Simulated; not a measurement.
# V_O (site 2) (0) in a 64-atom cell of LiLaO2 (P2_1/c)

Wanted: the geometry of V_O (site 2) at charge 0 in LiLaO2 (P2_1/c), and the states that it brings. We take a cell of 64 host atoms with 1 O taken out.

Main program and level: unnamed code; plane-wave PAW DFT, PBEsol; relaxation and single points of a defect supercell.

## Step 1: Starting point

The cell holds 63 atoms: 16 Li, 16 La and 31 O. Its edges and angles: a = 10.981 Å, b = 9.563 Å, c = 10.981 Å, α = 111.2°, β = 111.8°, γ = 111.1°. It derives from LiLaO2 (space group P2_1/c). Nearest the centre at fractional (0.388, 0.303, 0.175): Li14 at 2.13 Å, Li1 at 2.13 Å, La18 at 2.46 Å, La29 at 2.48 Å, La28 at 2.53 Å, La21 at 2.54 Å, O33 at 2.92 Å, O36 at 2.92 Å.

The host's dielectric constants go in as inputs: (4.50, 4.58, 4.51) for the electrons alone, principal values (19.87, 20.07, 24.42) with the ions, from a response run on this crystal (DFPT, PBEsol) at that run's own cell.

The cell's shortest repeat is 9.6 Å.

The run is spin-polarised, with the moment locked to 2 μB.

## Step 2: Relaxing the atoms, PBEsol

Each atom starts 0.05 Å or so off its site in a random direction. Forces are taken at one point at (¼, ¼, ¼). The moment is locked at 2 μB to get this spin state; other moments, where tried, are runs of their own.

Contents of q0_M2.relax/input.yaml:

```yaml
crystal:
  lattice:
    - [-7.10172383, 6.15869257, 5.67639954]
    - [4.55785073, -6.15869257, 5.72242795]
    - [7.10172383, 6.15869257, -5.67639954]
  atoms:
    - { symbol: Li, position: [0.33570452, 0.3238903, 0.34722589] }
    - { symbol: Li, position: [0.33570452, 0.8238903, 0.84722589] }
    - { symbol: Li, position: [0.83570452, 0.3238903, 0.84722589] }
    - { symbol: Li, position: [0.83570452, 0.8238903, 0.34722589] }
    - { symbol: Li, position: [0.02333559, 0.4261097, 0.26181421] }
    - { symbol: Li, position: [0.02333559, 0.9261097, 0.76181421] }
    - { symbol: Li, position: [0.52333559, 0.4261097, 0.76181421] }
    - { symbol: Li, position: [0.52333559, 0.9261097, 0.26181421] }
    - { symbol: Li, position: [0.16429548, 0.1761097, 0.65277411] }
    - { symbol: Li, position: [0.16429548, 0.6761097, 0.15277411] }
    - { symbol: Li, position: [0.66429548, 0.1761097, 0.15277411] }
    - { symbol: Li, position: [0.66429548, 0.6761097, 0.65277411] }
    - { symbol: Li, position: [0.47666441, 0.0738903, 0.73818579] }
    - { symbol: Li, position: [0.47666441, 0.5738903, 0.23818579] }
    - { symbol: Li, position: [0.97666441, 0.0738903, 0.23818579] }
    - { symbol: Li, position: [0.97666441, 0.5738903, 0.73818579] }
    - { symbol: La, position: [0.31346854, 0.49787746, 0.61403179] }
    - { symbol: La, position: [0.31346854, 0.99787746, 0.11403179] }
    - { symbol: La, position: [0.81346854, 0.49787746, 0.11403179] }
    - { symbol: La, position: [0.81346854, 0.99787746, 0.61403179] }
    - { symbol: La, position: [0.11615433, 0.25212254, 0.06559107] }
    - { symbol: La, position: [0.11615433, 0.75212254, 0.56559107] }
    - { symbol: La, position: [0.61615433, 0.25212254, 0.56559107] }
    - { symbol: La, position: [0.61615433, 0.75212254, 0.06559107] }
    - { symbol: La, position: [0.18653146, 0.00212254, 0.38596821] }
    - { symbol: La, position: [0.18653146, 0.50212254, 0.88596821] }
    - { symbol: La, position: [0.68653146, 0.00212254, 0.88596821] }
    - { symbol: La, position: [0.68653146, 0.50212254, 0.38596821] }
    - { symbol: La, position: [0.38384567, 0.24787746, 0.93440893] }
    - { symbol: La, position: [0.38384567, 0.74787746, 0.43440893] }
    - { symbol: La, position: [0.88384567, 0.24787746, 0.43440893] }
    - { symbol: La, position: [0.88384567, 0.74787746, 0.93440893] }
    - { symbol: O, position: [0.12729314, 0.05250471, 0.16469353] }
    - { symbol: O, position: [0.12729314, 0.55250471, 0.66469353] }
    - { symbol: O, position: [0.62729314, 0.05250471, 0.66469353] }
    - { symbol: O, position: [0.62729314, 0.55250471, 0.16469353] }
    - { symbol: O, position: [0.11218881, 0.19749529, 0.82478842] }
    - { symbol: O, position: [0.11218881, 0.69749529, 0.32478842] }
    - { symbol: O, position: [0.61218881, 0.19749529, 0.32478842] }
    - { symbol: O, position: [0.61218881, 0.69749529, 0.82478842] }
    - { symbol: O, position: [0.37270686, 0.44749529, 0.83530647] }
    - { symbol: O, position: [0.37270686, 0.94749529, 0.33530647] }
    - { symbol: O, position: [0.87270686, 0.44749529, 0.33530647] }
    - { symbol: O, position: [0.87270686, 0.94749529, 0.83530647] }
    - { symbol: O, position: [0.38781119, 0.80250471, 0.67521158] }
    - { symbol: O, position: [0.88781119, 0.30250471, 0.67521158] }
    - { symbol: O, position: [0.88781119, 0.80250471, 0.17521158] }
    - { symbol: O, position: [0.08328271, 0.18499896, 0.47130777] }
    - { symbol: O, position: [0.08328271, 0.68499896, 0.97130777] }
    - { symbol: O, position: [0.58328271, 0.18499896, 0.97130777] }
    - { symbol: O, position: [0.58328271, 0.68499896, 0.47130777] }
    - { symbol: O, position: [0.28630881, 0.06500104, 0.64828375] }
    - { symbol: O, position: [0.28630881, 0.56500104, 0.14828375] }
    - { symbol: O, position: [0.78630881, 0.06500104, 0.14828375] }
    - { symbol: O, position: [0.78630881, 0.56500104, 0.64828375] }
    - { symbol: O, position: [0.41671729, 0.31500104, 0.52869223] }
    - { symbol: O, position: [0.41671729, 0.81500104, 0.02869223] }
    - { symbol: O, position: [0.91671729, 0.31500104, 0.02869223] }
    - { symbol: O, position: [0.91671729, 0.81500104, 0.52869223] }
    - { symbol: O, position: [0.21369119, 0.43499896, 0.35171625] }
    - { symbol: O, position: [0.21369119, 0.93499896, 0.85171625] }
    - { symbol: O, position: [0.71369119, 0.43499896, 0.85171625] }
    - { symbol: O, position: [0.71369119, 0.93499896, 0.35171625] }
  host:
    repeats: [1, 1, 1]
    atoms:
      - { symbol: Li, position: [0.33570452, 0.3238903, 0.34722589] }
      - { symbol: Li, position: [0.33570452, 0.8238903, 0.84722589] }
      # ... 62 more atoms of the perfect host
basis:
  ecutwfc: 420
  xc_grid: 2
hamiltonian:
  xc: pbesol
kpoints:
  mp_grid: { grid: [1, 1, 1], shift: [0.25, 0.25, 0.25] }
magnetization:
  spin_polarized: true
  initial_magnetization: 2
  spin_locking: { lock_magnetization: hard }
scf:
  occupations: { method: fixed }
  max_iter: 80
output:
  forces: true
  charged_corrections:
    epsilon: [4.5, 4.58, 4.51]
    static_epsilon: [[20.94, 0.0, 1.74], [0.0, 19.87, 0.0], [1.74, 0.0, 23.55]]
    defect_position: [0.387811, 0.302505, 0.175212]
relax:
  f_tol: 0.02
  max_steps: 80
  random_displacement: { amplitude: 0.05, seed: 8613 }
checkpoint:
  write: "../q0_M2.relax.run"
  compress: false
  write_wavefunctions: true
  write_every: 100000
```

Run with:

```console
dft run input.yaml --threads 4 --pin off --max-ram 7536MiB --backend cpu --events-out ev --progress --plain --runs-dir out
```

Numbers of over 12 decimals in the logs are rounded to 6 here.

The log of the run:

```text
[... repeated set-up lines and file paths are left out, and long positions are rounded to six places ...]
Engine: dft, x86_64-unknown-linux-gnu
Pseudopotentials: kind: paw
Pseudopotential: Li, paw, valence charge 3, recommended cutoff 420 eV (normal), Li.paw
Pseudopotential: La, paw, valence charge 11, recommended cutoff 420 eV (normal), La.paw
Pseudopotential: O, paw, valence charge 6, recommended cutoff 420 eV (normal), O.paw
Functional definition: PBEsol
  exchange = pbesol_x
  correlation = pbesol_c
Crystal: 63 atoms, lattice volume = 819.245 Å³
Basis set: ecut = 420 eV, 16015 PW (Γ), exchange–correlation on 150×128×150 points (8 copies of the dense FFT grid, shifted against one another)
Bands: 269, of which v1, the nominal top of the filled ones, is band 205 counted from 1 (204 counted from 0)
Symmetry: 1 space group operations
k-points: 1
Non-local potential: Li, projectors of the file, l = 0: 3, l = 1: 2, l = 2: 1
Non-local potential: La, projectors of the file, l = 0: 3, l = 1: 2, l = 2: 2, l = 3: 3
Non-local potential: O, projectors of the file, l = 0: 2, l = 1: 2, l = 2: 1
PAW form: soft (Blöchl's): semilocal exchange-correlation on the pseudo side does not see the compensation charge
PAW frozen core: La, regenerated for the run's functional, and the local potential with it (the file was generated under x = pbe(κ = 0.804, μ = 0.219515), c = pbe(β = 0.066725))
PAW frozen core: O, regenerated for the run's functional, and the local potential with it (the file was generated under x = pbe(κ = 0.804, μ = 0.219515), c = pbe(β = 0.066725))
PAW one-centre angular grid: Li, 110 points (default); XC on 64 Gauss nodes
PAW one-centre angular grid: La, 590 points (default); XC on 64 Gauss nodes
PAW one-centre angular grid: O, 110 points (default); XC on 64 Gauss nodes
Initial density: superposition of atomic densities (chi_scale 0.1, normalization cell, long waves kept (reshape's long-wave potential 0.22 eV rms))
Starting moments: Σ|m| = 2 μB on 63 of 63 sites
Initial wavefunctions: pseudopotential atomic-orbital guess
Functional: x = pbesol(κ = 0.804, μ = 0.123457), c = pbesol(β = 0.046)
SCF iter   1: F=—  HF=-119318.236287 eV  |F-HF|=—  |Δ(HF+E_count)|=         —  Δρ=3.82e-2 (↑3.82e-2 ↓3.45e-2)  dr2=4.91e1  dr2_m=2.71e-1  M=2.000 μB ∫|m|=2.075 μB  β_m=0.30  ethr=3.10e-3  ⟨swp⟩=5.0  Hψ=1779  notcnv=0  defer=118
preconditioner: auto → Resta (q_TF=auto, 2.431 Å⁻¹)  ε∞=6.0  [insulator: Δε(μ)=0.124 eV  Ē_g=10.845 eV  n_scr=194 (ndim 8)  ℏωp=24.1 eV  f_vac=0.000  ε∞_Penn≈6.0]
spin=Collinear: Resta preconditioning applied to the charge; magnetization (m = ρ↑ − ρ↓) channel mixes plain (no charge-response kernel on spin).
SCF iter   2: F=—  HF=-119311.077165 eV  |F-HF|=—  |Δ(HF+E_count)|=    7.16e0  Δρ=1.49e-2 (↑1.49e-2 ↓1.48e-2)  dr2=9.74e0  dr2_m=8.63e-2  M=2.000 μB ∫|m|=2.045 μB  β_m=0.37  ethr=3.10e-3  ⟨swp⟩=4.5  Hψ=827  notcnv=0  defer=120
SCF iter   3: F=—  HF=-119310.459452 eV  |F-HF|=—  |Δ(HF+E_count)|=   6.18e-1  Δρ=9.22e-3 (↑8.99e-3 ↓9.22e-3)  dr2=3.86e0  dr2_m=3.12e-2  M=2.000 μB ∫|m|=2.033 μB  β_m=0.64  ethr=2.38e-3  ⟨swp⟩=4.5  Hψ=528  notcnv=0  defer=123
SCF iter   4: F=—  HF=-119310.311078 eV  |F-HF|=—  |Δ(HF+E_count)|=   1.48e-1  Δρ=5.03e-3 (↑5.03e-3 ↓2.39e-3)  dr2=7.83e-1  dr2_m=3.98e-2  M=2.000 μB ∫|m|=2.056 μB  β_m=0.66  ethr=9.42e-4  ⟨swp⟩=6.0  Hψ=1150  notcnv=0  defer=124
SCF iter   5: F=—  HF=-119310.278886 eV  |F-HF|=—  |Δ(HF+E_count)|=   3.22e-2  Δρ=2.75e-3 (↑2.75e-3 ↓1.21e-3)  dr2=2.66e-1  dr2_m=1.12e-2  M=2.000 μB ∫|m|=2.056 μB  β_m=0.83  ethr=1.91e-4  ⟨swp⟩=4.5  Hψ=749  notcnv=0  defer=124
SCF iter   6: F=—  HF=-119310.292714 eV  |F-HF|=—  |Δ(HF+E_count)|=   1.38e-2  Δρ=4.55e-3 (↑4.55e-3 ↓1.44e-3)  dr2=5.73e-1  dr2_m=4.03e-2  M=2.000 μB ∫|m|=2.069 μB  β_m=0.62  ethr=6.48e-5  ⟨swp⟩=8.0  Hψ=1125  notcnv=0  defer=124  recentre
SCF iter   7: F=—  HF=-119310.277225 eV  |F-HF|=—  |Δ(HF+E_count)|=   1.55e-2  Δρ=1.11e-3 (↑1.11e-3 ↓4.91e-4)  dr2=3.84e-2  dr2_m=1.72e-3  M=2.000 μB ∫|m|=2.061 μB  β_m=0.72  ethr=6.48e-5  ⟨swp⟩=6.5  Hψ=682  notcnv=0  defer=125
SCF iter   8: F=—  HF=-119310.281021 eV  |F-HF|=—  |Δ(HF+E_count)|=   3.80e-3  Δρ=1.75e-3 (↑1.75e-3 ↓3.54e-4)  dr2=8.80e-2  dr2_m=5.50e-3  M=2.000 μB ∫|m|=2.067 μB  β_m=0.86  ethr=9.38e-6  ⟨swp⟩=6.5  Hψ=799  notcnv=0  defer=124  recentre
SCF iter   9: F=—  HF=-119310.283694 eV  |F-HF|=—  |Δ(HF+E_count)|=   2.67e-3  Δρ=1.60e-3 (↑1.60e-3 ↓7.12e-4)  dr2=7.63e-2  dr2_m=3.39e-3  M=2.000 μB ∫|m|=2.066 μB  β_m=0.59  ethr=9.38e-6  ⟨swp⟩=5.5  Hψ=737  notcnv=0  defer=125
SCF iter  10: F=—  HF=-119310.280458 eV  |F-HF|=—  |Δ(HF+E_count)|=   3.24e-3  Δρ=1.37e-3 (↑1.37e-3 ↓1.90e-4)  dr2=5.40e-2  dr2_m=3.48e-3  M=2.000 μB ∫|m|=2.068 μB  β_m=0.58  ethr=9.38e-6  ⟨swp⟩=4.5  Hψ=538  notcnv=0  defer=124
SCF iter  11: F=—  HF=-119310.279335 eV  |F-HF|=—  |Δ(HF+E_count)|=   1.12e-3  Δρ=3.05e-4 (↑3.05e-4 ↓6.24e-5)  dr2=2.63e-3  dr2_m=1.63e-4  M=2.000 μB ∫|m|=2.066 μB  β_m=0.62  ethr=9.38e-6  ⟨swp⟩=5.0  Hψ=438  notcnv=0  defer=125
SCF iter  12: F=—  HF=-119310.279451 eV  |F-HF|=—  |Δ(HF+E_count)|=   1.16e-4  Δρ=6.53e-4 (↑6.53e-4 ↓3.83e-5)  dr2=1.21e-2  dr2_m=8.42e-4  M=2.000 μB ∫|m|=2.067 μB  β_m=0.62  ethr=6.42e-7  ⟨swp⟩=3.5  Hψ=691  notcnv=0  defer=124
SCF iter  13: F=—  HF=-119310.279346 eV  |F-HF|=—  |Δ(HF+E_count)|=   1.05e-4  Δρ=1.25e-4 (↑1.25e-4 ↓3.63e-5)  dr2=4.55e-4  dr2_m=2.57e-5  M=2.000 μB ∫|m|=2.066 μB  β_m=0.53  ethr=6.42e-7  ⟨swp⟩=4.5  Hψ=719  notcnv=0  defer=124
SCF iter  14: F=—  HF=-119310.279331 eV  |F-HF|=—  |Δ(HF+E_count)|=   1.49e-5  Δρ=2.84e-5 (↑2.84e-5 ↓1.26e-5)  dr2=2.30e-5  dr2_m=1.28e-6  M=2.000 μB ∫|m|=2.066 μB  β_m=0.60  ethr=1.11e-7  ⟨swp⟩=2.5  Hψ=646  notcnv=0  defer=124
SCF iter  15: F=—  HF=-119310.279332 eV  |F-HF|=—  |Δ(HF+E_count)|=   1.36e-6  Δρ=9.32e-6 (↑9.32e-6 ↓6.81e-6)  dr2=2.53e-6  dr2_m=1.13e-7  M=2.000 μB ∫|m|=2.066 μB  β_m=0.67  ethr=2.44e-9  ⟨swp⟩=4.5  Hψ=1356  notcnv=0
SCF iter  16: F=—  HF=-119310.279333 eV  |F-HF|=—  |Δ(HF+E_count)|=   3.34e-7  Δρ=6.07e-6 (↑6.07e-6 ↓4.61e-6)  dr2=1.15e-6  dr2_m=4.12e-8  M=2.000 μB ∫|m|=2.066 μB  β_m=0.58  ethr=6.17e-10  ⟨swp⟩=3.5  Hψ=1105  notcnv=0
SCF iter  17: F=-119310.279332 eV  HF=-119310.279332 eV  |F-HF|=2.89e-7  |Δ(HF+E_count)|=   4.51e-8  Δρ=4.54e-6 (↑4.54e-6 ↓1.91e-6)  dr2=5.83e-7  dr2_m=3.98e-8  M=2.000 μB ∫|m|=2.066 μB  ethr=2.80e-10  ⟨swp⟩=3.0  Hψ=1019  notcnv=0
SCF 1 converged in 17 iterations: F = -119310.279332 eV  dr2 = 5.83e-7
  greatest PAW one-centre occupation: 1.000 electrons in one spin orbital (limit 2), on the Li atom at site 10 (counted from 0), in its partial waves of l = 0
relax step   1: F+E_penalty+E_count = -119310.27933218 eV  Δ(F+E_penalty+E_count) = +0.000e0 eV  max|allowed force component| = 1.120e0 eV/Å  Δτ_max = 0.0000 Å  (17 SCF iters, dr2 threshold 1.00e-5 eV, accepted)
[... the SCF cycles and remarks between the steps are left out from here to the last step ...]
relax step   2: F+E_penalty+E_count = -119310.78323430 eV  Δ(F+E_penalty+E_count) = -5.039e-1 eV  max|allowed force component| = 1.337e0 eV/Å  Δτ_max = 0.1949 Å  (8 SCF iters, dr2 threshold 7.83e-5 eV, accepted)
relax step   3: F+E_penalty+E_count = -119311.28270946 eV  Δ(F+E_penalty+E_count) = -4.995e-1 eV  max|allowed force component| = 3.223e-1 eV/Å  Δτ_max = 0.2000 Å  (6 SCF iters, dr2 threshold 1.00e-4 eV, accepted)
relax step   4: F+E_penalty+E_count = -119311.40722101 eV  Δ(F+E_penalty+E_count) = -1.245e-1 eV  max|allowed force component| = 2.166e-1 eV/Å  Δτ_max = 0.2000 Å  (7 SCF iters, dr2 threshold 6.49e-6 eV, accepted)
relax step   5: F+E_penalty+E_count = -119311.43848955 eV  Δ(F+E_penalty+E_count) = -3.127e-2 eV  max|allowed force component| = 6.720e-2 eV/Å  Δτ_max = 0.0583 Å  (7 SCF iters, dr2 threshold 2.93e-6 eV, accepted)
relax step   6: F+E_penalty+E_count = -119311.43670304 eV  Δ(F+E_penalty+E_count) = +1.787e-3 eV  max|allowed force component| = 1.318e-1 eV/Å  Δτ_max = 0.0844 Å  (7 SCF iters, dr2 threshold 4.35e-7 eV, rejected (line search))
relax step   7: F+E_penalty+E_count = -119311.44505356 eV  Δ(F+E_penalty+E_count) = -6.564e-3 eV  max|allowed force component| = 3.622e-2 eV/Å  Δτ_max = 0.0398 Å  (8 SCF iters, accepted)
relax step   8: F+E_penalty+E_count = -119311.44574136 eV  Δ(F+E_penalty+E_count) = -6.878e-4 eV  max|allowed force component| = 4.791e-2 eV/Å  Δτ_max = 0.0289 Å  (7 SCF iters, accepted)
relax step   9: F+E_penalty+E_count = -119311.44536522 eV  Δ(F+E_penalty+E_count) = +3.761e-4 eV  max|allowed force component| = 6.069e-2 eV/Å  Δτ_max = 0.0114 Å  (6 SCF iters, dr2 threshold 6.67e-7 eV, rejected (line search))
SCF iter   1: F=—  HF=-119311.447153 eV  |F-HF|=—  |Δ(HF+E_count)|=         —  Δρ=1.97e-4 (↑1.97e-4 ↓1.88e-4)  dr2=1.00e-3  dr2_m=8.29e-6  M=2.000 μB ∫|m|=2.062 μB  β_m=0.30  ethr=2.60e-6  ⟨swp⟩=5.0  Hψ=1024  notcnv=0  defer=124
SCF iter   2: F=—  HF=-119311.447022 eV  |F-HF|=—  |Δ(HF+E_count)|=   1.31e-4  Δρ=1.28e-4 (↑1.28e-4 ↓1.23e-4)  dr2=4.01e-4  dr2_m=4.32e-6  M=2.000 μB ∫|m|=2.062 μB  β_m=0.52  ethr=2.44e-7  ⟨swp⟩=1.5  Hψ=555  notcnv=0  defer=124
SCF iter   3: F=—  HF=-119311.446959 eV  |F-HF|=—  |Δ(HF+E_count)|=   6.31e-5  Δρ=3.93e-5 (↑3.93e-5 ↓3.90e-5)  dr2=4.56e-5  dr2_m=3.58e-7  M=2.000 μB ∫|m|=2.062 μB  β_m=0.55  ethr=9.79e-8  ⟨swp⟩=2.0  Hψ=649  notcnv=0  defer=118
SCF iter   4: F=—  HF=-119311.447021 eV  |F-HF|=—  |Δ(HF+E_count)|=   6.16e-5  Δρ=1.04e-5 (↑1.02e-5 ↓1.04e-5)  dr2=3.90e-6  dr2_m=2.30e-8  M=2.000 μB ∫|m|=2.062 μB  β_m=0.76  ethr=1.11e-8  ⟨swp⟩=2.0  Hψ=769  notcnv=0  defer=112
SCF iter   5: F=—  HF=-119311.447021 eV  |F-HF|=—  |Δ(HF+E_count)|=   1.31e-8  Δρ=4.87e-6 (↑4.76e-6 ↓4.87e-6)  dr2=6.62e-7  dr2_m=3.10e-9  M=2.000 μB ∫|m|=2.062 μB  β_m=0.69  ethr=9.51e-10  ⟨swp⟩=2.0  Hψ=828  notcnv=0  defer=112
iter 6 did not close the SCF: its close was put off for a magnetic moment that had not settled (scf_convergence_deferred on its scf_iter line)
SCF iter   6: F=-119311.447021 eV  HF=-119311.447021 eV  |F-HF|=2.43e-8  |Δ(HF+E_count)|=   6.09e-8  Δρ=1.87e-6 (↑1.87e-6 ↓1.86e-6)  dr2=9.91e-8  dr2_m=1.52e-9  M=2.000 μB ∫|m|=2.062 μB  β_m=0.73  ethr=2.44e-11  ⟨swp⟩=2.5  Hψ=1727  notcnv=0
SCF iter   7: F=-119311.447021 eV  HF=-119311.447021 eV  |F-HF|=2.02e-9  |Δ(HF+E_count)|=   1.93e-8  Δρ=4.92e-7 (↑4.92e-7 ↓4.80e-7)  dr2=8.35e-9  dr2_m=1.64e-10  M=2.000 μB ∫|m|=2.062 μB  ethr=2.42e-11  ⟨swp⟩=1.5  Hψ=1379  notcnv=0
SCF 10 converged in 7 iterations: F = -119311.447021 eV  dr2 = 8.35e-9
relax step  10: F+E_penalty+E_count = -119311.44702067 eV  Δ(F+E_penalty+E_count) = -1.279e-3 eV  max|allowed force component| = 6.275e-3 eV/Å  Δτ_max = 0.0056 Å  (7 SCF iters, accepted)
NSCF: frozen V_eff on 1 k-points
the band table was solved once a step of the walk had ended and its energy, with any forces and stress, was formed, with the checks that follow a solve (2772 applications of the Hamiltonian). They found nothing against the state; [...]
SCF converged after 7 iterations
Stability checked in part: among states of this total moment the steps that led to this state did not find it unstable. No probe was made; neither looks for a lower state of another moment (fixed_total_moment; see scf.lower_state_search)
Magnetization: 2.0000 μB (206.0000 up, 204.0000 down)
Absolute magnetization: 2.0654 μB (∫|ρ↑−ρ↓|, with the PAW one-centre terms)
Spin contamination: 0.0039 ħ² per cell (⟨S²⟩ above its minimum at these occupations)
Per-site moments (μB) at R_I (Å): [(0.022638, 0.770373), (0.000185478, 0.784931), (0.000435332, 0.800985), [... 60 left out ...]
Free energy (F): -119311.447021 eV
Harris-Foulkes:  -119311.447021 eV  (|F-HF|=2.02e-9)
Internal energy: -119311.447021 eV  (E = F + TS)
E sigma→0 (E₀):  -119311.447021 eV
Fermi energy:    11.923820 (↑ 11.923820, ↓ 8.436966) eV
--- Per-component energies (eV) ---
  E_band       = -1311.286624
  E_kinetic    = 8898.998406
  E_local      = -16228.534267  (includes V_loc(G=0)·N_el)
  E_nonlocal   = 2537.987470
  E_hartree    = 5678.961141
  E_xc         = -4686.467341
  E_vxc        = -5533.293994  (∫ρ·V_xc dr)
  E_paw        = -90304.328200  (= ΣΔE_a)
  E_vpaw       = -2344.440124  (= ΣTr[D̂ρ^β])
  E_aug_tail   = 0.075017  (compensation charges beyond the density's cutoff)
  E_ewald      = -25211.945323
  E_core_change = 3.806076  (= ΣΔE_core)
  E_smearing   = -0.000000  (= −TS)
  E_closure    = -0.000000  (closes the sum)
  Σ components = -119311.447021   (vs F -119311.447021, Δ=0.00e0)
--- Forces (eV/Å), atoms counted from 1 ---
  atom   1  Li     0.00087177     0.00009973    -0.00296022
  atom   2  Li    -0.00142163     0.00095808     0.00236812
  [... 11 atoms left out ...]
  atom  14  Li     0.00156894    -0.00115807     0.00000733
  [... 3 atoms left out ...]
  atom  18  La     0.00151965     0.00332901     0.00195234
  [... 2 atoms left out ...]
  atom  21  La     0.00327894    -0.00090227     0.00382524
  [... 6 atoms left out ...]
  atom  28  La     0.00051766    -0.00163393     0.00029426
  atom  29  La     0.00156653    -0.00097706    -0.00025128
  [... 3 atoms left out ...]
  atom  33  O      0.00074666     0.00234052    -0.00136754
  [... 2 atoms left out ...]
  atom  36  O     -0.00149057    -0.00177196     0.00211347
  [... 14 atoms left out ...]
  atom  51  O     -0.00101026    -0.00195632     0.00133270
  [... 9 atoms left out ...]
  atom  61  O      0.00121338    -0.00189057     0.00203183
  [... 2 atoms left out ...]
  max |Σ_I F_I| component: 2.16e-5 eV/Å
--- Band table (eV) ---
  k-point 0 ↑: bands = ["-34.1259", "-34.0998", "-34.0862", "-34.0835", [... 261 left out ...] "13.9478", "13.9568", "13.9610", "13.9737"]
  k-point 0 ↓: bands = ["-34.1255", "-34.0986", "-34.0861", "-34.0832", [... 261 left out ...] "13.9654", "13.9767", "13.9831", "13.9923"]
--- Relaxed structure (10 steps of the walk, 8 accepted, 0 SCFs on fresh bases) ---
  F+E_penalty+E_count = -119311.44702067 eV   max|allowed force component| = 6.275e-3 eV/Å
  atoms:
    - { symbol: Li, position: [0.323841, 0.307819, 0.356024] }
    - { symbol: Li, position: [0.335536, 0.824598, 0.847586] }
    [... 11 atoms left out ...]
    - { symbol: Li, position: [0.520848, 0.646954, 0.258282] }
    [... 3 atoms left out ...]
    - { symbol: La, position: [0.314584, 0.994708, 0.114336] }
    [... 2 atoms left out ...]
    - { symbol: La, position: [0.115232, 0.256090, 0.067457] }
    [... 6 atoms left out ...]
    - { symbol: La, position: [0.685973, 0.501628, 0.385439] }
    - { symbol: La, position: [0.385264, 0.246084, 0.926201] }
    [... 3 atoms left out ...]
    - { symbol: O, position: [0.130549, 0.056739, 0.165801] }
    [... 2 atoms left out ...]
    - { symbol: O, position: [0.622220, 0.546944, 0.163627] }
    [... 14 atoms left out ...]
    - { symbol: O, position: [0.587453, 0.688955, 0.468937] }
    [... 9 atoms left out ...]
    - { symbol: O, position: [0.216203, 0.938669, 0.853643] }
    [... 2 atoms left out ...]
```

Elapsed: 4 min, on 4 threads of Intel Xeon Platinum 8259CL at 2.50GHz (Skylake/Cascade Lake), shared host; peak memory 2.7 GiB; 15 min of CPU time.

(Part 1 of 2 ends here.)

[Logs are printed without paths, hosts, clocks, repeated set-up lines and the standing remarks that a program may print on its own settings, such as how far it seeks lower states.]

[Hosts, paths, dates, database ids (printed as entryN), source tags and the programs' standing remarks are cut or masked in the printed files.]

[A defect's name tells the site on which it was built; relaxed atoms can leave that site.]

[For some hosts the program warned that the k-mesh of the response run may be too coarse for force constants and the static dielectric constant; such warnings are not shown here.]
